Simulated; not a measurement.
# Si3N4 (P6_3/m): Si_i (6-fold void), q = +1, part 2 of 2

How does the lattice of Si3N4 (P6_3/m) respond to Si_i (6-fold void) at charge +1, and which states lie at the filling edge? The model is a cell of 126 host atoms with 1 Si put in.

Plane-wave PAW DFT, PBEsol; relaxation and single points of a defect supercell at fixed charge in a uniform background.

So far: The structure; Geometry, PBEsol.

## Step 3: Single point on the relaxed structure

Level of this step: plane-wave PAW DFT, PBEsol; single point of a charged defect supercell on the structure relaxed with PBEsol; PAW set soft_1.

The relaxed structure is kept and the sampling changed to a 2×2×2 shifted mesh. This run also reports how far each state near the gap is spread, and the spin density at the nuclei.

The sampling is now a 2×2×2 shifted mesh.

File qp1_M1.point/input.yaml:

```yaml
crystal:
  checkpoint: "../qp1_M1.relax.run"
  host: checkpoint
total_charge: 1
basis:
  ecutwfc: 420
  xc_grid: 2
hamiltonian:
  xc: pbesol
  pseudopotentials: { kind: paw, paw: { folder: soft_1 }, xc_functional: pbe }
kpoints:
  mp_grid: { grid: [2, 2, 2], shift: [0.5, 0.5, 0.5] }
magnetization:
  spin_polarized: true
  initial_magnetization: 1
  spin_locking: { lock_magnetization: hard }
scf:
  occupations: { method: fermi_dirac, width: 0.01 }
  max_iter: 80
output:
  forces: true
  eigenvalues: true
  charged_corrections:
    epsilon: [4.29, 4.29, 4.37]
    static_epsilon: [8.29, 8.29, 8.25]
    defect_position: [0.0, 1.0, 0.666667]
  eigenstates: { localisation: true }
  populations: true
  efg: {}
checkpoint:
  read: "../qp1_M1.relax.run"
  write: "../qp1_M1.point.run"
  compress: false
  write_wavefunctions: false
  write_every: 100000
```

The run is started by

```bash
$ dft run input.yaml --threads 4 --pin off --max-ram 15073MiB --backend cpu --events-out ev --progress --plain --runs-dir out
```

Numbers of over 12 decimals in the logs are rounded to 6 here.

The program printed:

```text
[...]
crystal.checkpoint: the structure is that of <dir>, a `relax` run, at its step 6: its result, under pbesol at a charge of 1 e; 127 atoms read, 0 with a starting moment; crystal.structure_sha256 for this input is
[...]
Crystal: 127 atoms, lattice volume = 1318.628 Å³
Basis set: ecut = 420 eV, 25805 PW (Γ), exchange–correlation on 180×180×120 points (8 copies of the dense FFT grid, shifted against one another)
Bands: 417, of which v1, the nominal top of the filled ones, is band 290 counted from 1 (289 counted from 0)
Symmetry: 1 space group operations
[...]
k-points: 4 of 8 (time reversal used)
[...]
Stability of the state it starts from, as read at its close in the collinear treatment: not read negative (Ritz values of 1 − χ₀K, real part plus size of imaginary part, from 0.95 to 1.1, by its mixing steps under no symmetry); [...]
Starting moments: Σ|m| = 1 μB on 127 of 127 sites; this step starts from the density that it was given
[...]
iter 1 solved again at ethr=4.07e-8 eV; its pass at ethr=3.10e-3 eV (dr2=2.36e-4 eV) is discarded
[...]
SCF iter   5: F=-61591.084140 eV  HF=-61591.084140 eV  |F-HF|=2.62e-10  |Δ(HF+E_count)|=   1.53e-8  Δρ=2.86e-7 (↑2.81e-7 ↓2.86e-7)  dr2=4.20e-9  dr2_m=4.96e-11  M=1.000 μB ∫|m|=1.052 μB  ethr=3.73e-12  ⟨swp⟩=3.0  Hψ=7413  notcnv=0
SCF 1 converged in 5 iterations: F = -61591.084140 eV  dr2 = 4.20e-9
[...]
SCF converged after 5 iterations
Magnetization: 1.0000 μB (290.0000 up, 289.0000 down)
Absolute magnetization: 1.0553 μB (∫|ρ↑−ρ↓|, with the PAW one-centre terms)
[...]
Per-site moments (μB) at R_I (Å): [(0.000338183, 0.713683), (1.4389616261123975e-5, 0.715427), (6.419021131038981e-5, 0.715137), [... 124 left out ...]
Free energy (F): -61591.084140 eV
[...]
Internal energy: -61591.084140 eV  (E = F + TS)
E sigma→0 (E₀):  -61591.084140 eV
Fermi energy:    10.871774 (↑ 11.200409, ↓ 9.807397) eV
[...]
--- Forces (eV/Å), atoms counted from 1 ---
  atom   1  Si     0.00223831     0.00111356    -0.00023582
  atom   2  Si    -0.00162921     0.00208799     0.00123889
  [... 54 atoms left out ...]
  atom  57  Si     0.00059928     0.00069118    -0.00673775
  [... 11 atoms left out ...]
  atom  69  N     -0.00891434    -0.00376965     0.00157779
  [... 6 atoms left out ...]
  atom  76  N      0.00019576     0.00268538     0.00072064
  [... 7 atoms left out ...]
  atom  84  N     -0.00308248    -0.00126742    -0.00514126
  [... 8 atoms left out ...]
  atom  93  Si    -0.00253755    -0.00070741     0.00093839
  [... 8 atoms left out ...]
  atom 102  Si     0.00015703     0.00036748    -0.00171232
  [... 9 atoms left out ...]
  atom 112  N     -0.00075911    -0.00261621     0.00277365
  [... 4 atoms left out ...]
  atom 117  N      0.00317862    -0.00144962     0.00193414
  [... 3 atoms left out ...]
  atom 121  N      0.00733733     0.00449717     0.00071039
  [... 5 atoms left out ...]
  atom 127  Si    -0.00013939    -0.00261030     0.00631210
  max |Σ_I F_I| component: 2.10e-6 eV/Å
--- PAW observables at the nuclei: V_zz in 10²¹ V/m², potentials from the cell's mean, atoms counted from 1 ---
  [... 112 lines on atoms farther from the defect left out ...]
  atom  57  Si V_zz =    +2.232308   η = 0.9630   by run symmetry: allowed
            electrostatic potential = -1359.640597 V   contact ρ = 12820.663717 e/Å³   contact ρ_s (e/Å³): all electrons -0.010189, valence -0.008750
  [... 22 lines on atoms farther from the defect left out ...]
  atom  69  N  V_zz =    -3.706022   η = 0.0656   by run symmetry: allowed
[...]
atom  76  N  V_zz =    -3.683321   η = 0.0671   by run symmetry: allowed
[...]
atom  84  N  V_zz =    -3.683598   η = 0.0672   by run symmetry: allowed
[...]
atom  93  Si V_zz =    +2.201615   η = 0.9696   by run symmetry: allowed
[...]
atom 102  Si V_zz =    +2.226036   η = 0.9682   by run symmetry: allowed
[...]
atom 112  N  V_zz =    -3.719702   η = 0.0688   by run symmetry: allowed
[...]
atom 117  N  V_zz =    -3.720600   η = 0.0674   by run symmetry: allowed
[...]
atom 121  N  V_zz =    -3.698855   η = 0.0714   by run symmetry: allowed
[...]
atom 127  Si V_zz =   -13.116683   η = 0.0003   by run symmetry: allowed
[...]
F Makov-Payne    = n/a  (the rows are of the electrons' constant alone; dft place-levels tells what screens the charge)
[...]
--- Band table (eV; the first three rows and the last of 8) ---
[...]
[... further k-points left out ...]
--- Löwdin populations: 127 sites ---
  site symbol       q [e]    m [muB]
     0     Si      2.6401     0.0015
     1     Si      2.6391     0.0001
  [... 54 atoms left out ...]
    56     Si      2.6702     0.0052
  [... 11 atoms left out ...]
    68      N      5.8532     0.0128
  [... 6 atoms left out ...]
    75      N      5.8525     0.0130
  [... 7 atoms left out ...]
    83      N      5.8527     0.0129
  [... 8 atoms left out ...]
    92     Si      2.6699     0.0054
  [... 8 atoms left out ...]
   101     Si      2.6699     0.0055
  [... 9 atoms left out ...]
   111      N      5.8534     0.0135
  [... 4 atoms left out ...]
   116      N      5.8535     0.0134
  [... 3 atoms left out ...]
   120      N      5.8529     0.0137
  [... 5 atoms left out ...]
   126     Si      3.7354     0.7678
  spilling = 0.014033 (of n_electrons = 579.000000)
```

It took 6.4 min on 4 threads of Arm Neoverse V2, shared host; peak memory 9.8 GiB; 24 min of CPU time.

In the SCF lines HF is the Harris–Foulkes energy and dr2 the Hartree energy of the density residual, in eV; the loop may stop once dr2 is under the threshold and the program's other checks hold. Hψ counts applications of the Hamiltonian.

Under PBEsol at a 2×2×2 shifted mesh the largest force component on this structure is 0.01 eV/Å.

States next to the filling edge at the first k-point, on the run's own zero (eigenstates.tsv). The participation number counts the atoms that a state is spread over, of 127; bands count from 0.

| spin | band | energy (eV) | occupation | participation | largest share on | share |
| --- | --- | --- | --- | --- | --- | --- |
| down | 283 | 7.764 | 1.00 | 56.0 | N36 | 0.03 |
| down | 284 | 7.910 | 1.00 | 31.6 | N104 | 0.07 |
| down | 285 | 7.912 | 1.00 | 31.7 | N22 | 0.06 |
| down | 286 | 7.961 | 1.00 | 72.7 | N21 | 0.02 |
| down | 287 | 8.036 | 1.00 | 58.4 | N108 | 0.03 |
| down | 288 | 8.284 | 1.00 | 8.0 | Si127 | 0.28 |
| down | 289 | 11.323 | 0.00 | 3.7 | Si127 | 0.51 |
| down | 290 | 12.167 | 0.00 | 7.1 | Si127 | 0.35 |
| down | 291 | 12.184 | 0.00 | 6.7 | Si127 | 0.36 |
| down | 292 | 12.799 | 0.00 | 90.8 | Si57 | 0.02 |
| down | 293 | 12.812 | 0.00 | 96.6 | Si52 | 0.03 |
| up | 284 | 7.908 | 1.00 | 31.7 | N66 | 0.07 |
| up | 285 | 7.910 | 1.00 | 32.0 | N22 | 0.05 |
| up | 286 | 7.941 | 1.00 | 59.0 | Si127 | 0.06 |
| up | 287 | 8.019 | 1.00 | 18.1 | Si127 | 0.16 |
| up | 288 | 8.035 | 1.00 | 62.9 | N61 | 0.03 |
| up | 289 | 10.421 | 1.00 | 3.3 | Si127 | 0.54 |
| up | 290 | 11.986 | 0.00 | 6.3 | Si127 | 0.37 |
| up | 291 | 12.000 | 0.00 | 6.1 | Si127 | 0.38 |
| up | 292 | 12.786 | 0.00 | 89.5 | Si43 | 0.02 |
| up | 293 | 12.806 | 0.00 | 95.2 | Si52 | 0.03 |
| up | 294 | 12.927 | 0.00 | 101.0 | Si47 | 0.01 |

Under PBEsol at the first k-point of a 2×2×2 shifted mesh, the highest filled state is spin up, spread over 3 of 127 atoms, and the lowest empty one, 0.90 eV above it, is spin down, spread over 4 of 127 atoms.

Löwdin populations of the atoms near the centre, and their excess over far atoms of the same element, which can also hold differences between inequivalent host sites (the log counts sites from 0):

| atom | distance from the centre (Å) | electrons | excess |
| --- | --- | --- | --- |
| Si127 | 0.01 | 3.735 | 1.097 |
| N84 | 2.52 | 5.853 | -0.047 |
| N121 | 2.53 | 5.853 | -0.047 |
| N117 | 2.53 | 5.854 | -0.046 |
| N76 | 2.53 | 5.852 | -0.047 |
| N69 | 2.53 | 5.853 | -0.047 |
| N112 | 2.53 | 5.853 | -0.047 |
| Si57 | 2.85 | 2.670 | 0.032 |

The largest moments in the atoms' spheres: Si127 0.31, N121 0.01, N112 0.01, N117 0.01, N76 0.01, N84 0.01 μB.

Isotropic hyperfine couplings from the contact spin densities (Fermi contact term with core polarisation, no dipolar part), the largest:

| atom | isotope | distance from the centre (Å) | contact spin density (e/Å³) | A (MHz) |
| --- | --- | --- | --- | --- |
| Si127 | 29Si | 0.01 | -0.537 | 70.7 |
| Si60 | 29Si | 3.47 | 0.0328 | -4.3 |
| Si46 | 29Si | 3.47 | 0.0325 | -4.3 |
| Si51 | 29Si | 3.47 | 0.0319 | -4.2 |
| Si94 | 29Si | 3.47 | 0.0317 | -4.2 |
| Si99 | 29Si | 3.47 | 0.0312 | -4.1 |
| Si85 | 29Si | 3.47 | 0.0309 | -4.1 |
| N121 | 14N | 2.53 | 0.0528 | 2.5 |
| N112 | 14N | 2.53 | 0.0524 | 2.5 |
| N117 | 14N | 2.53 | 0.0520 | 2.5 |

## Step 4: Summary of results

```yaml
charge: +1
total_moment: 1.00 μB, locked in the input
energy_gained_in_the_first_finished_relaxation_of_this_state_as_set_up: 5.29 eV, from the start as set up
largest_displacement_from_the_places_given_at_the_start: 0.07 Å
neighbours_of_si127: N 2.52, N 2.52, N 2.53, N 2.53, N 2.53, N 2.53 Å
highest_filled_state_at_the_first_k_point: spin up, spread over 3 of 127 atoms
lowest_empty_state_at_the_first_k_point: 0.90 eV above it, spin down, spread over 4 of 127 atoms
largest_contact_hyperfine_coupling: 71 MHz (29Si, Si127)
```

**Reading.** At charge +1 the cell relaxes by 5.29 eV from its start (a figure that depends in part on that start) in its first finished relaxation; after the last one (PBEsol) atoms stand up to 0.07 Å from the places given at the start; at the first k-point the highest filled state is spread over 3 of 127 atoms and the lowest empty one lies 0.90 eV above it. The energy fell by 5.288 eV from the randomly displaced start; against the sites as typed, Si52 ends farthest off, by 0.07 Å, once the mean shift is taken out. Keep in mind: the images are only 8.7 Å apart; PBEsol makes the gap too small and tends to spread out bound carriers.

[Logs are printed without paths, hosts, clocks, repeated set-up lines and the standing remarks that a program may print on its own settings, such as how far it seeks lower states.]

[Hosts, paths, dates, database ids (printed as entryN), source tags and the programs' standing remarks are cut or masked in the printed files.]

[A defect's name tells the site on which it was built; relaxed atoms can leave that site.]

[For some hosts the program warned that the k-mesh of the response run may be too coarse for force constants and the static dielectric constant; such warnings are not shown here.]
